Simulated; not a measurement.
# LuTe (Fm-3m): following an unstable mode, part 3 of 3

Wanted: the energy along a soft mode of LuTe (Fm-3m) and the structure at the end.

DFT PBEsol, scalar-relativistic, plane waves, PAW; PAW set soft_1.

So far. Step 5 (Energy along the mode, all amplitudes (two of the runs …): The lowest of the steps tried is at 0.22 Å, 1.98 meV/atom below the parent; the bottom of the well need not coincide with a step. Step 7 (The new phase in its own primitive cell): The largest force component left is 0.17 meV/Å and the pressure is 0.000 GPa, within the tolerances set. The cell now holds 26.02 Å³/atom. The relaxed cell has a = 4.082, c = 6.247 Å (conventional setting).

### Step 8. Modes of the new phase, k-mesh 10×10×8

A relaxed structure may still be a saddle point, so its zone-centre modes are computed. No field response is asked, since the mesh shows no gap.

The input, input.yaml:

```yaml
crystal:
  lattice:
    - [4.0815412982, 0.0, 0.0]
    - [0.0, 4.0815412982, 0.0]
    - [0.0, 0.0, 6.2468490753]
  atoms:
    - { symbol: Lu, position: [0.5, 0.0, 0.6795312387] }
    - { symbol: Lu, position: [0.0, 0.5, 0.3204687613] }
    - { symbol: Te, position: [0.0, 0.5, 0.8003956853] }
    - { symbol: Te, position: [0.5, 0.0, 0.1996043147] }
kpoints:
  mp_grid: { grid: [10, 10, 8] }
hamiltonian:
  xc: pbesol
  pseudopotentials: { kind: paw, paw: { folder: soft_1 }, xc_functional: pbe }
scf:
  occupations: { method: methfessel_paxton, width: 0.2 }
output:
  eigenvalues: true
phonons:
  method: dfpt
```

Started as:

```bash
> dft run input.yaml --threads 4 --pin off --max-ram 10240MiB --backend cpu --events-out ev --progress --plain --runs-dir out
```

Numbers of over 12 decimals in the logs are rounded to 6 here.

What it wrote:

```text
zone centre: on kpoints.mp_grid the ground state, and the responses unless they are solved on pairs of k-points, stand on 180 of the mesh's 800 k-points, reduced under 4 symmetry operations, with k and −k counted as one. Each operation leaves every solved displacement unchanged or reverses it
[...]
Crystal: 4 atoms, lattice volume = 104.066 Å³
Basis set: ecut = 420 eV, 2013 PW (Γ), exchange–correlation on 60×60×90 points (8 copies of the dense FFT grid, shifted against one another)
Bands: 50, of which v1, the nominal top of the filled ones, is band 41 counted from 1 (40 counted from 0)
Symmetry: 16 space group operations
k-points: 180 of 800 (irreducible under 4 space group operations, time reversal used)
[...]
SCF iter   1: F=—  HF=-43035.886110 eV  |F-HF|=—  |Δ(HF+E_count)|=         —  Δρ=6.85e-2  dr2=1.59e1  ethr=3.10e-3  ⟨swp⟩=7.8  Hψ=37997  notcnv=0
[...]
SCF iter  15: F=-43032.014975 eV  HF=-43032.014975 eV  |F-HF|=7.28e-12  |Δ(HF+E_count)|=  7.28e-12  S|Δr|=    0.00e0  Δρ=7.02e-8  dr2=5.12e-12  ethr=1.00e-12  ⟨swp⟩=20.4  Hψ=85843  notcnv=0
SCF 1 converged in 15 iterations: F = -43032.014975 eV  dr2 = 5.12e-12
[...]
DFPT response loops at Γ: preconditioner auto → Kerker (q_TF=auto, 2.622 Å⁻¹) (partly filled bands, converged f_vac=0.000); β = 1.00, the filter's whole step (`scf.mixing.beta` (0.50) is not read by the response loops under this deck's `scf.mixing.preconditioner`; to damp them name `kerker` or `kerker_dos`, under which they read `scf.mixing.beta`, and type it under 1.00, their step now; both keys bind the ground state too); Broyden in place of MSR1
SCF converged after 15 iterations
[...]
Free energy (F): -43032.014975 eV
[...]
Internal energy: -43032.012358 eV  (E = F + TS)
E sigma→0 (E₀):  -43032.014321 eV
Entropy (-TS):   -0.002617 eV (-0.654 meV/atom)
Fermi energy:    14.728295 eV
[...]
--- Band table (eV; the first three rows and the last of 180) ---
  k-point 0: bands = [... 37 lower, 12.5634, 12.9748, 12.9748, 13.0240, 15.0510, 15.2549, 15.4727, 15.4727, ... 5 higher]
  k-point 1: bands = [... 37 lower, 12.1501, 12.9838, 12.9838, 13.0570, 14.9627, 15.3961, 15.5326, 15.5326, ... 5 higher]
  k-point 2: bands = [... 37 lower, 11.6171, 12.9997, 12.9997, 13.1470, 14.7493, 15.6856, 15.6856, 15.9000, ... 5 higher]
  k-point 179: bands = [... 37 lower, 10.1812, 10.8741, 10.8741, 14.2096, 14.2096, 16.6585, 16.6585, 18.6121, ... 5 higher]
--- Phonons (Γ-DFPT): 4 representative perturbations + reference, on 180 of 800 k-points (Σ response iterations 13) ---
  k mesh reduced under 4 symmetry operations, with k and −k counted as one. Each operation leaves every solved displacement unchanged or reverses it
  ASR residual: 3.984e-4 → 0.000e0 eV/Å²; symmetrization residual: 2.678e-5 eV/Å²
  ASR residual per site (eV/Å²): 1.78e-4 1.78e-4 3.98e-4 3.98e-4
  Γ frequencies (cm⁻¹): 0.00 0.00 0.00 49.50 49.50 89.90 133.71 142.89 146.13 146.13 152.74 152.74
  non-analytic LO–TO correction: not included (Born effective charges unavailable; polar crystals: no LO–TO splitting at Γ)
```

Wall time 2.1 min (4 threads of Arm Neoverse V2, shared host); peak memory 2.9 GiB.

Numbers from this step:

```yaml
sum_rule_residual_before_enforcement: 3.98e-4 eV/Å²
point_group: 4/mmm
highest_optical_mode_at_the_zone_centre_no_lo_to_term: 152.7 cm⁻¹
lowest_optical_zone_centre_mode: 49.5 cm⁻¹
```

Patterns of degenerate modes are one choice out of their space. Modes at Γ, with each element's share of the kinetic energy:

```tsv
mode	frequency (cm⁻¹)	symmetry	Lu %	Te %
1	0.0	acoustic	58	42
2	0.0	acoustic	58	42
3	0.0	acoustic	58	42
4	49.5	Eg	58	42
5	49.5	Eg	58	42
6	89.9	A1g	72	28
7	133.7	A1g	28	72
8	142.9	A2u	42	58
9	146.1	Eu	42	58
10	146.1	Eu	42	58
11	152.7	Eg	42	58
12	152.7	Eg	42	58
```

Displacements in mode 4 (49.5 cm⁻¹), the largest set to 1:
```
Lu1  1.00  0.00  0.00
Lu2 -1.00  0.00  0.00
Te3  1.00  0.00  0.00
Te4 -1.00  0.00  0.00
```

Displacements in mode 6 (89.9 cm⁻¹), the largest set to 1:
```
Lu1  0.00  0.00 -1.00
Lu2  0.00  0.00  1.00
Te3  0.00  0.00  0.73
Te4  0.00  0.00 -0.73
```

Before it was imposed, the acoustic sum rule was missed by 4.0e-4 eV/Å². Small misses are needed for a sound result but don't prove that mesh and cutoff are converged. The lowest optical mode is real, 49.5 cm⁻¹.

### Step 9. Results

* unstable mode of the parent: q = (0.25, -0.5, -0.25), 16i cm⁻¹
* depth at the lowest point sampled: 1.98 meV/atom
* largest atomic shift at that point: 0.22 Å
* space group reached (within 0.01 Å): P4/nmm
* energy gained over the parent (first relaxation, on the mesh of the frozen mode): 47.3 meV/atom
* volume per atom, phase reached: 26.0 Å³
* lowest optical zone-centre mode, phase reached: 49.5 cm⁻¹
* highest optical mode at the zone centre (no LO-TO term), phase reached: 153 cm⁻¹

From this start the structure relaxes into P4/nmm, 47.3 meV/atom below the parent. At the parent's cell the well is 1.984 meV/atom deep on the steps tried, with its lowest point at a shift of 0.22 Å. Relaxing atoms and cell changes the gain by +45.35 meV/atom against the lowest step (energies at zero smearing). Most of the total comes from this relaxation. The frozen pattern makes up only 0 % of the final shifts of the atoms, so other modes or strain give most of the change. The new phase has no imaginary mode at the zone centre of its cell; other wavevectors were not checked. Of the 3 patterns followed to their end from this parent, this one reaches the lowest energy. Each path keeps the symmetry of its pattern, so a lower phase may lie along a pattern not tried. With no gap, or one that is small against the smearing, the frequencies hang on the k mesh and the smearing, most of all near Kohn anomalies. The phonon runs are without spin polarisation, although the cell has an odd electron count. Spin-orbit coupling is left out, which can matter for the heavy elements here. The PAW files were made for PBE and serve the other functionals too. A phonon run warned that its eigensolver left some bands unconverged in a pass.

[Logs are printed without paths, hosts, clocks, repeated set-up lines and the standing remarks that a program may print on its own settings, such as how far it seeks lower states.]

[Hosts, paths, dates, database ids (printed as entryN), source tags and the programs' standing remarks are cut or masked in the printed files.]
